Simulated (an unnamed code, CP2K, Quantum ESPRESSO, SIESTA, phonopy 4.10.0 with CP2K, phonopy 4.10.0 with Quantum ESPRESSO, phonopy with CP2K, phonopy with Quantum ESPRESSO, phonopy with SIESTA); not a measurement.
**SiO2 (I-42d): frozen phonons in the unit cell**

Is this structure of SiO2 (I-42d) stable at the zone centre, and do the programs agree?

Calculated with Quantum ESPRESSO 7.5; DFT LDA, plane waves, GBRV ultrasoft pseudopotentials (first level).

Most raw output is cut from this account.

## Step 1: Starting point

Symmetry: I-42d, No. 122, tetragonal system. The conventional cell has a = 4.748 Å, b = 4.748 Å, c = 7.488 Å, α = 90.00°, β = 90.00°, γ = 90.00°. Si has 4 O at 1.62 Å nearest. Nearest to O lie 2 Si at 1.62 Å. Farther neighbours and most contacts between anions are not listed.

Coordinates:

```cif
data_structure
_symmetry_space_group_name_H-M 'I-42d'
_symmetry_Int_Tables_number 122
_cell_length_a 4.7481
_cell_length_b 4.7481
_cell_length_c 7.4880
_cell_angle_alpha 90.000
_cell_angle_beta 90.000
_cell_angle_gamma 90.000
_cell_volume 168.81
loop_
_atom_site_label
_atom_site_type_symbol
_atom_site_symmetry_multiplicity
_atom_site_Wyckoff_symbol
_atom_site_fract_x
_atom_site_fract_y
_atom_site_fract_z
_atom_site_occupancy
Si1 Si 4 a 0.00000 0.00000 0.00000 1
O1 O 8 d 0.25000 0.62338 0.37500 1
```

## Step 2: A first look

A cheap run with smearing and empty bands tells whether the crystal has a gap, which sets the smearing width and the k meshes later on.

This step: DFT LDA, scalar-relativistic, plane waves, PAW (unnamed code).

File input.yaml:

```yaml
crystal:
  lattice:
    - [-2.37405, 2.37405, 3.744]
    - [2.37405, -2.37405, 3.744]
    - [2.37405, 2.37405, -3.744]
  atoms:
    - { symbol: Si, position: [0.0, 0.0, 0.0] }
    - { symbol: Si, position: [0.75, 0.25, 0.5] }
    - { symbol: O, position: [0.99838, 0.625, 0.87338] }
    - { symbol: O, position: [0.375, 0.24838, 0.37338] }
    - { symbol: O, position: [0.75162, 0.125, 0.12662] }
    - { symbol: O, position: [0.875, 0.00162, 0.62662] }
kpoints:
  mp_grid: { grid: [6, 6, 6] }
hamiltonian:
  xc: lda
scf:
  occupations: { method: gaussian, width: 0.1 }
output:
  forces: true
  stress: true
  eigenvalues: true
```

Launch:

```
> dft run input.yaml --threads 4 --pin off --max-ram 9216MiB --backend cpu --events-out ev --progress --plain --runs-dir out
```

Run time: 1.5 s. Hardware: 4 threads of Intel Xeon 6975P-C (Granite Rapids), shared host; peak memory 0.38 GiB.

Numbers from this step:

* pressure: -2.938 GPa
* gap on the k-mesh: 5.818 eV
* volume per atom: 14.07 Å³

A gap of 5.8 eV opens on this mesh, so the crystal is taken as an insulator; the start stands at -2.9 GPa.

## Step 3: The level's own cell, Quantum ESPRESSO LDA

A level has its own equilibrium cell, which is sought here; levels that aren't relaxed below take the first one's cell. Plane waves with GBRV ultrasoft potentials: the basis doesn't move with the atoms and converges with the cutoff.

This step: DFT LDA, plane waves, GBRV ultrasoft pseudopotentials (Quantum ESPRESSO 7.5).

File relax.py:

```python
import os
import numpy as np
from ase.io import read, write
from ase.calculators.espresso import Espresso, EspressoProfile
from ase.constraints import FixSymmetry
from ase.optimize import BFGS
from ase.filters import FrechetCellFilter

def calculator(label):
    return Espresso(profile=EspressoProfile(command='mpirun -n 4 pw.x -nk 4', pseudo_dir=os.path.abspath('pseudo')), directory=label,
                    pseudopotentials={'Si': 'Si.upf', 'O': 'O.upf'}, kpts=(6, 6, 6),
                    input_data=dict(ecutwfc=61.0, ecutrho=366.0, occupations='smearing', smearing='gaussian', degauss=0.002, conv_thr=1e-10,
                                    mixing_beta=0.7, electron_maxstep=200, tprnfor=True, tstress=True))

atoms = read('POSCAR')
atoms.set_constraint(FixSymmetry(atoms, symprec=1e-3))
atoms.calc = calculator('relax')
opt = BFGS(FrechetCellFilter(atoms), trajectory='relax.traj')
if not opt.run(fmax=0.002, steps=80):
    raise RuntimeError('relaxation not converged')
print('cell', atoms.cell.cellpar().round(4), 'volume per atom', round(atoms.get_volume() / len(atoms), 4))
```

File POSCAR:

```
Si O 
 1.0000000000000000
    -2.3740500000000000    2.3740500000000000    3.7440000000000002
     2.3740500000000000   -2.3740500000000000    3.7440000000000002
     2.3740500000000000    2.3740500000000000   -3.7440000000000002
 Si  O  
   2   4
Direct
  0.0000000000000000 -0.0000000000000000  0.0000000000000000
  0.7499999999999999  0.2500000000000000  0.4999999999999999
  0.9983800000000003  0.6250000000000001  0.8733800000000002
  0.3749999999999999  0.2483800000000001  0.3733800000000000
  0.7516200000000000  0.1250000000000000  0.1266200000000000
  0.8750000000000000  0.0016200000000001  0.6266200000000000
```

Launch:

```
> python relax.py
```

The steps of the relaxation:

```csv
step,energy less that of the first step (eV),largest force (eV/Å),volume (Å³)
1,0.0000,0.2542,84.41
2,-0.0056,0.2002,84.27
3,-0.0148,0.0005,83.76
4,-0.0152,0.0020,83.77
5,-0.0332,0.0468,84.56
6,-0.0362,0.0050,85.03
7,-0.0367,0.0240,85.22
8,-0.0369,0.0359,85.29
9,-0.0375,0.0554,85.50
10,-0.0386,0.0743,85.91
11,-0.0406,0.0823,86.68
12,-0.0426,0.0637,87.53
13,-0.0439,0.0265,88.01
14,-0.0441,0.0031,88.05
15,-0.0441,0.0000,88.03
```

```csv
"conventional cell, symmetrised",before,after,change
a (Å),4.748,4.916,+3.5 %
b (Å),4.748,4.916,+3.5 %
c (Å),7.488,7.285,-2.7 %
volume (Å³/atom),14.07,14.67,+4.3 %
```

The atoms that moved most (Å, as changes of fractional coordinates times the final cell):

```csv
atom,dx,dy,dz,length
O4,-0.106,0.000,0.000,0.106
O3,0.000,-0.106,0.000,0.106
O5,0.000,0.106,0.000,0.106
O6,0.106,0.000,0.000,0.106
```

The relaxed structure:

```
Si O
1.0
    -2.45791    2.45791    3.64269
     2.45791   -2.45791    3.64269
     2.45791    2.45791   -3.64269
Si O
2 4
Direct
  0.00000 0.00000 0.00000
  0.75000 0.25000 0.50000
  0.97674 0.62500 0.85174
  0.37500 0.22674 0.35174
  0.77326 0.12500 0.14826
  0.87500 0.02326 0.64826
```

Worked out from the results:

```yaml
volume_per_atom: 14.67 Å³
```

The cutoff is raised for this step, since the stress converges more slowly than the forces and a low one would shrink the cell.

## Step 4: Forces on displaced atoms, Quantum ESPRESSO LDA (own cell)

At the zone centre all cells move alike, so single atoms of the unit cell are moved, by 0.02 Å along the few directions that symmetry leaves unlike.

File forces.py:

```python
import os
import numpy as np
from ase.io import read, write
from ase.calculators.espresso import Espresso, EspressoProfile
from glob import glob

def calculator(label):
    return Espresso(profile=EspressoProfile(command='mpirun -n 4 pw.x -nk 4', pseudo_dir=os.path.abspath('pseudo')), directory=label,
                    pseudopotentials={'Si': 'Si.upf', 'O': 'O.upf'}, kpts=(6, 6, 6),
                    input_data=dict(ecutwfc=45.0, ecutrho=270.0, occupations='smearing', smearing='gaussian', degauss=0.002, conv_thr=1e-10,
                                    mixing_beta=0.7, electron_maxstep=200, tprnfor=True, tstress=False))

forces = []
for name in sorted(glob('POSCAR-*')):
    atoms = read(name, format='vasp')
    atoms.calc = calculator(name.replace('POSCAR', 'disp'))
    forces.append(atoms.get_forces())
    print(name, 'energy', round(atoms.get_potential_energy(), 6), 'eV  largest force', round(float(abs(forces[-1]).max()), 5), 'eV/A', flush=True)
np.save('forces.npy', np.array(forces))
```

File POSCAR:

```
Si O 
 1.0000000000000000
    -2.4579098000000008    2.4579097999999973    3.6426894999999986
     2.4579097999999990   -2.4579097999999981    3.6426894999999981
     2.4579097999999995    2.4579097999999973   -3.6426894999999990
 Si  O  
   2   4
Direct
  0.0000000000000000  0.0000000000000000  0.0000000000000000
  0.7499999999999999  0.2500000000000000  0.5000000000000000
  0.9767357999999999  0.6250000000000001  0.8517357999999999
  0.3749999999999999  0.2267358000000000  0.3517358000000000
  0.7732642000000000  0.1249999999999999  0.1482642000000000
  0.8749999999999998  0.0232641999999999  0.6482641999999998
```

File displace.py:

```python
import phonopy
from phonopy.interface.calculator import read_crystal_structure, write_supercells_with_displacements

cell, info = read_crystal_structure('POSCAR', interface_mode='vasp')
ph = phonopy.Phonopy(cell, supercell_matrix=[1, 1, 1], primitive_matrix='P')
ph.generate_displacements(distance=0.02)
write_supercells_with_displacements('vasp', ph.supercell, ph.supercells_with_displacements)
ph.save('phonopy_disp.yaml')
print(len(ph.supercells_with_displacements), 'displaced supercells of', len(ph.supercell), 'atoms')
```

Launch:

```
> python displace.py
> python forces.py
```

The largest force components lie between 0.099 and 0.77 eV/Å. The forces are taken at 45 Ry, well under the cutoff of the relaxation, so they carry a larger basis error.

## Step 5: Force constants by phonopy, Quantum ESPRESSO LDA (own cell)

Forces over shifts give the constants, symmetry fills in the rest, and the drift of the forces is removed so that the acoustic modes vanish at Γ.

File phonons.py:

```python
import numpy as np
import phonopy

ph = phonopy.load('phonopy_disp.yaml', produce_fc=False, is_nac=False)
f = np.load('forces.npy')
ph.forces = f - f.mean(axis=1, keepdims=True)
ph.produce_force_constants()
ph.symmetrize_force_constants()
ph.run_qpoints([[0, 0, 0]])
print('THz', np.round(ph.qpoints.frequencies[0], 3))
ph.set_irreps([0, 0, 0], degeneracy_tolerance=0.05)
ph.show_irreps()
```

Launch:

```
> python phonons.py
```

Worked out from the results:

| Property | Result |
| --- | --- |
| highest optical zone-centre mode (no LO-TO term) | 1119 cm⁻¹ |
| lowest optical zone-centre mode | 138.7 cm⁻¹ |

No LO-TO term; unit eigenvectors of the mass-weighted matrix. Modes at Γ, with each element's share of the kinetic energy:

```csv
mode,frequency (cm⁻¹),Si %,O %
1,0.0,47,53
2,0.0,47,53
3,0.0,47,53
4,138.7,2,98
5,138.7,2,98
6,341.3,0,100
7,357.6,0,100
8,417.2,12,88
9,426.0,30,70
10,447.8,42,58
11,447.8,42,58
12,769.4,88,12
13,785.0,85,15
14,785.0,85,15
15,1077.5,24,76
16,1088.4,24,76
17,1088.4,24,76
18,1118.9,0,100
```

Displacements in mode 4 (138.7 cm⁻¹), the largest set to 1:
```
Si1 -0.02 -0.15  0.00
Si2 -0.13  0.08  0.00
O3   0.72 -0.28 -1.00
O4  -0.59  0.34 -0.48
O5   0.72 -0.28  1.00
O6  -0.59  0.34  0.48
```

Displacements in mode 9 (426.0 cm⁻¹), the largest set to 1:
```
Si1  0.00  0.00  0.87
Si2  0.00  0.00  0.87
O3   1.00  0.00 -0.77
O4   0.00  1.00 -0.77
O5  -1.00  0.00 -0.77
O6   0.00 -1.00 -0.77
```

The lowest optical mode at Γ lies at 139 cm⁻¹.

## Step 6: Relaxing the cell, CP2K LDA DZVP-MOLOPT-SR-GTH

A level has its own equilibrium cell, which is sought here; levels that aren't relaxed below take the first one's cell. Gaussian orbitals (DZVP-MOLOPT-SR-GTH) carry the states and a plane-wave grid the density; both limit the forces.

This step: DFT LDA, Gaussian and plane waves, DZVP-MOLOPT-SR-GTH basis, GTH pseudopotentials (CP2K 2026.2).

File relax.py:

```python
import os
import numpy as np
from ase.io import read, write
from ase.units import Rydberg
from ase.calculators.cp2k import CP2K
from ase.constraints import FixSymmetry
from ase.optimize import BFGS
from ase.filters import FrechetCellFilter

INP = '''&FORCE_EVAL
 &DFT
  &XC
   &XC_FUNCTIONAL PADE
   &END
  &END
  &MGRID
   REL_CUTOFF 60
  &END
  &QS
   EPS_DEFAULT 1E-12
  &END
  &KPOINTS
   SCHEME MONKHORST-PACK 6 6 6
   GAMMA_CENTERED T
  &END
  &SCF
   EPS_SCF 2E-8
   SCF_GUESS ATOMIC
   ADDED_MOS 12
   &DIAGONALIZATION
   &END
   &MIXING
    METHOD BROYDEN_MIXING
    ALPHA 0.2
    NBUFFER 10
   &END
   &SMEAR
    METHOD FERMI_DIRAC
    ELECTRONIC_TEMPERATURE 300
   &END
  &END
 &END
&END'''

def calculator(label):
    return CP2K(command='mpirun -n 4 cp2k.psmp -s', label=label, xc=None, basis_set='DZVP-MOLOPT-SR-GTH', basis_set_file='BASIS_MOLOPT',
                potential_file='GTH_POTENTIALS', pseudo_potential='GTH-PADE', cutoff=1200 * Rydberg, max_scf=200,
                stress_tensor=True, print_level='MEDIUM', inp=INP)

atoms = read('POSCAR')
atoms.set_constraint(FixSymmetry(atoms, symprec=1e-3))
atoms.calc = calculator('relax')
opt = BFGS(FrechetCellFilter(atoms), trajectory='relax.traj')
if not opt.run(fmax=0.002, steps=80):
    raise RuntimeError('relaxation not converged')
print('cell', atoms.cell.cellpar().round(4), 'volume per atom', round(atoms.get_volume() / len(atoms), 4))
```

POSCAR is that of step 4.

Launch:

```
> python relax.py
```

Relaxation path:

```csv
step,energy less that of the first step (eV),largest force (eV/Å),volume (Å³)
1,0.0000,0.0761,88.03
2,-0.0004,0.0727,88.00
3,-0.0101,0.1237,86.36
4,-0.0121,0.0821,86.39
5,-0.0173,0.0059,85.77
6,-0.0220,0.0396,84.41
7,-0.0237,0.0229,83.38
8,-0.0240,0.0045,83.11
9,-0.0241,0.0033,83.05
10,-0.0246,0.0272,82.86
11,-0.0255,0.0510,82.65
12,-0.0272,0.0674,82.40
13,-0.0287,0.0486,82.21
14,-0.0291,0.0150,82.14
15,-0.0292,0.0013,82.16
```

```csv
"conventional cell, symmetrised",before,after,change
a (Å),4.916,4.754,-3.3 %
b (Å),4.916,4.754,-3.3 %
c (Å),7.285,7.271,-0.2 %
volume (Å³/atom),14.67,13.69,-6.7 %
```

The atoms that moved most (Å, as changes of fractional coordinates times the final cell):

```csv
atom,dx,dy,dz,length
O3,0.000,0.116,0.000,0.116
O6,-0.116,0.000,0.000,0.116
O5,0.000,-0.116,0.000,0.116
O4,0.116,0.000,0.000,0.116
```

The relaxed structure:

```
Si O
1.0
    -2.37705    2.37705    3.63536
     2.37705   -2.37705    3.63536
     2.37705    2.37705   -3.63536
Si O
2 4
Direct
  0.00000 0.00000 0.00000
  0.75000 0.25000 0.50000
  0.00123 0.62500 0.87623
  0.37500 0.25123 0.37623
  0.74877 0.12500 0.12377
  0.87500 0.99877 0.62377
```

Numbers from this step:

```
volume per atom : 13.69 Å³
```

Its volume is 6.7 % below that of the first level, more than one functional should allow: the basis or the potentials of one of the two are at fault.

## Step 7: Forces on displaced atoms, CP2K LDA DZVP-MOLOPT-SR-GTH (own cell)

File forces.py:

```python
import os
import numpy as np
from ase.io import read, write
from ase.units import Rydberg
from ase.calculators.cp2k import CP2K
from glob import glob

INP = '''&FORCE_EVAL
 &DFT
  &XC
   &XC_FUNCTIONAL PADE
   &END
  &END
  &MGRID
   REL_CUTOFF 60
  &END
  &QS
   EPS_DEFAULT 1E-12
  &END
  &KPOINTS
   SCHEME MONKHORST-PACK 6 6 6
   GAMMA_CENTERED T
  &END
  &SCF
   EPS_SCF 2E-8
   SCF_GUESS ATOMIC
   ADDED_MOS 12
   &DIAGONALIZATION
   &END
   &MIXING
    METHOD BROYDEN_MIXING
    ALPHA 0.2
    NBUFFER 10
   &END
   &SMEAR
    METHOD FERMI_DIRAC
    ELECTRONIC_TEMPERATURE 300
   &END
  &END
 &END
&END'''

def calculator(label):
    return CP2K(command='mpirun -n 4 cp2k.psmp -s', label=label, xc=None, basis_set='DZVP-MOLOPT-SR-GTH', basis_set_file='BASIS_MOLOPT',
                potential_file='GTH_POTENTIALS', pseudo_potential='GTH-PADE', cutoff=1200 * Rydberg, max_scf=200,
                stress_tensor=False, print_level='MEDIUM', inp=INP)

forces = []
for name in sorted(glob('POSCAR-*')):
    atoms = read(name, format='vasp')
    atoms.calc = calculator(name.replace('POSCAR', 'disp'))
    forces.append(atoms.get_forces())
    print(name, 'energy', round(atoms.get_potential_energy(), 6), 'eV  largest force', round(float(abs(forces[-1]).max()), 5), 'eV/A', flush=True)
    atoms.calc.close()
np.save('forces.npy', np.array(forces))
```

File POSCAR:

```
Si O 
 1.0000000000000000
    -2.3770511999999986    2.3770512000000008    3.6353601000000011
     2.3770512000000008   -2.3770511999999986    3.6353601000000015
     2.3770511999999995    2.3770511999999999   -3.6353601000000002
 Si  O  
   2   4
Direct
  0.0000000000000000 -0.0000000000000000  0.0000000000000000
  0.7500000000000001  0.2500000000000001  0.5000000000000002
  1.0012310999999998  0.6250000000000002  0.8762311000000002
  0.3750000000000000  0.2512311000000002  0.3762311000000001
  0.7487689000000000  0.1250000000000000  0.1237689000000000
  0.8750000000000000 -0.0012310999999999  0.6237689000000000
```

displace.py is that of step 4.

Launch:

```
> python displace.py
> python forces.py
```

Numbers from this step:

| Item | Value |
| --- | --- |
| net force left over, by displaced cell | 1.00e-5, 1.00e-5, 4.00e-4, 6.30e-4, 6.20e-4, 4.10e-4 eV/Å |

The largest force components lie between 0.12 and 0.70 eV/Å.

## Step 8: From forces to phonons, CP2K LDA DZVP-MOLOPT-SR-GTH (own cell)

phonons.py is that of step 5.

Launch:

```
> python phonons.py
```

Worked out from the results:

- highest optical zone-centre mode (no LO-TO term): 1065 cm⁻¹
- lowest optical zone-centre mode: 164.2 cm⁻¹

No LO-TO term; unit eigenvectors of the mass-weighted matrix. The modes at Γ (shares of kinetic energy by element, %):

```csv
mode,frequency (cm⁻¹),Si %,O %
1,0.0,47,53
2,0.0,47,53
3,0.0,47,53
4,164.3,3,97
5,164.3,3,97
6,351.5,0,100
7,404.9,0,100
8,412.0,30,70
9,435.7,18,82
10,446.6,49,51
11,446.6,49,51
12,775.1,82,18
13,792.7,78,22
14,792.7,78,22
15,1035.3,24,76
16,1050.4,24,76
17,1050.4,24,76
18,1064.8,0,100
```

Displacements in mode 5 (164.3 cm⁻¹), the largest set to 1:
```
Si1  0.22  0.04  0.00
Si2 -0.01 -0.22  0.00
O3  -0.73 -0.48  1.00
O4   0.54  0.64 -0.88
O5  -0.73 -0.48 -1.00
O6   0.54  0.64  0.88
```

Displacements in mode 7 (404.9 cm⁻¹), the largest set to 1:
```
Si1  0.00  0.00  0.00
Si2  0.00  0.00  0.00
O3   0.00 -1.00  0.00
O4  -1.00  0.00  0.00
O5   0.00  1.00  0.00
O6   1.00  0.00  0.00
```

The highest optical mode goes from 1119 cm⁻¹ in the first level to 1065 cm⁻¹, in a cell 6.7 % smaller.

## Step 9: Side by side: Quantum ESPRESSO LDA GBRV ultrasoft 45 (own cell) and CP2K LDA DZVP-MOLOPT-SR-GTH 1200 (own cell)

Modes are matched by rank at each shared wavevector, so modes of unlike symmetry can be paired where their order differs.

Numbers from this step:

| Property | Result |
| --- | --- |
| root-mean-square difference | 27.71 cm⁻¹ |
| largest difference | 54.08 cm⁻¹ |

The 12 of 15 modes that differ most. Frequencies side by side:

```csv
q (reciprocal lattice),mode,Quantum ESPRESSO LDA GBRV ultrasoft 45 (own cell) (cm⁻¹),CP2K LDA DZVP-MOLOPT-SR-GTH 1200 (own cell) (cm⁻¹)
0 0 0,4,138.7,164.2
0 0 0,5,138.7,164.2
0 0 0,6,341.3,351.5
0 0 0,7,357.6,404.9
0 0 0,9,426,435.7
0 0 0,12,769.4,775.1
0 0 0,13,785,792.7
0 0 0,14,785,792.7
0 0 0,15,1077,1035
0 0 0,16,1088,1050
0 0 0,17,1088,1050
0 0 0,18,1119,1065
```

The largest difference on the solved modes is 54.1 cm⁻¹, 4.8 % of the first level's highest frequency, between 1119 and 1065 cm⁻¹ as paired by rank.

## Step 10: Atoms to rest in the given cell, SIESTA LDA SZP

The cell is kept, and the atoms are brought to rest at this level, so that the force constants belong to its own geometry. Strictly confined atomic orbitals (SZP) keep the basis small; forces then carry an error of the basis and a ripple from the real-space grid.

This step: DFT LDA, numerical atomic orbitals (SZP), PseudoDojo norm-conserving pseudopotentials converted to PSML (SIESTA 5.4.2).

File relax.py:

```python
import os
import numpy as np
from ase.io import read, write
from ase.units import Rydberg
from ase.calculators.siesta import Siesta
from ase.calculators.siesta.parameters import Species
from ase.constraints import FixSymmetry
from ase.optimize import BFGS

def calculator(label):
    return Siesta(label='siesta', directory=label, command='mpirun -n 4 siesta < PREFIX.fdf > PREFIX.out', xc='PW92', basis_set='SZP',
                  energy_shift=0.002 * Rydberg, mesh_cutoff=800 * Rydberg, spin='non-polarized', pseudo_path=os.path.abspath('pseudo'), symlink_pseudos=True,
                  species=[Species(symbol=e, basis_set='SZP', pseudopotential=e + '.psml') for e in ['Si', 'O']],
                  fdf_arguments={'kgrid.MonkhorstPack': ['6 0 0 0.0', '0 6 0 0.0', '0 0 6 0.0'], 'SCF.DM.Tolerance': 1e-6, 'MaxSCFIterations': 200, 'SCF.MustConverge': True,
                                 'ElectronicTemperature': '0.01 eV', 'SCF.Mixer.Weight': 0.2, 'SCF.Mixer.History': 8, 'Diag.ParallelOverK': True,
                                 'Grid.CellSampling': ['0.5 0.5 0.0', '0.5 0.0 0.5', '0.0 0.5 0.5']})

atoms = read('POSCAR')
atoms.set_constraint(FixSymmetry(atoms, symprec=1e-3))
atoms.calc = calculator('relax')
opt = BFGS(atoms, trajectory='relax.traj')
if not opt.run(fmax=0.002, steps=80):
    raise RuntimeError('relaxation not converged')
print('cell', atoms.cell.cellpar().round(4), 'volume per atom', round(atoms.get_volume() / len(atoms), 4))
```

File POSCAR:

```
Si O 
 1.0000000000000000
    -2.4579098000000008    2.4579097999999973    3.6426894999999986
     2.4579097999999990   -2.4579097999999981    3.6426894999999981
     2.4579097999999995    2.4579097999999973   -3.6426894999999990
 Si  O  
   2   4
Direct
  0.0000000000000000  0.0000000000000000  0.0000000000000000
  0.7499999999999999  0.2500000000000000  0.5000000000000000
  0.9767357999999999  0.6250000000000001  0.8517357999999999
  0.3749999999999999  0.2267358000000000  0.3517358000000000
  0.7732642000000000  0.1249999999999999  0.1482642000000000
  0.8749999999999998  0.0232641999999999  0.6482641999999998
```

Launch:

```
> python relax.py
```

Relaxation path:

```csv
step,energy less that of the first step (eV),largest force (eV/Å)
1,0.0000,0.7746
2,-0.0328,0.7048
3,-0.1652,0.1538
4,-0.1706,0.0170
5,-0.1707,0.0003
```

The atoms that moved most (Å):

```csv
atom,dx,dy,dz,length
O6,-0.105,0.000,0.000,0.105
O4,0.105,0.000,0.000,0.105
O5,0.000,-0.105,0.000,0.105
O3,0.000,0.105,0.000,0.105
```

The relaxed structure:

```xyz
6
Lattice="-2.4579 2.4579 3.6427 2.4579 -2.4579 3.6427 2.4579 2.4579 -3.6427" Properties=species:S:1:pos:R:3 pbc="T T T"
Si    0.0000    0.0000    0.0000
Si    0.0000    2.4579    1.8213
O     1.2290    3.0629    2.7320
O     0.6049    1.2290    0.9107
O    -1.2290    1.8530    2.7320
O    -0.6049    3.6869    0.9107
```

Worked out from the results:

```
volume per atom : 14.67 Å³
```

The free energy falls by 28.5 meV an atom, and the optimiser's largest gradient ends at 2.6e-4 eV/Å.

(Continued in part 2 of 2.)

[Host names and launcher messages were left out of these logs when they were recorded.]

[Logs are printed without paths, hosts, clocks, repeated set-up lines and the standing remarks that a program may print on its own settings, such as how far it seeks lower states.]

[Hosts, paths, dates, database ids (printed as entryN), source tags and the programs' standing remarks are cut or masked in the printed files.]
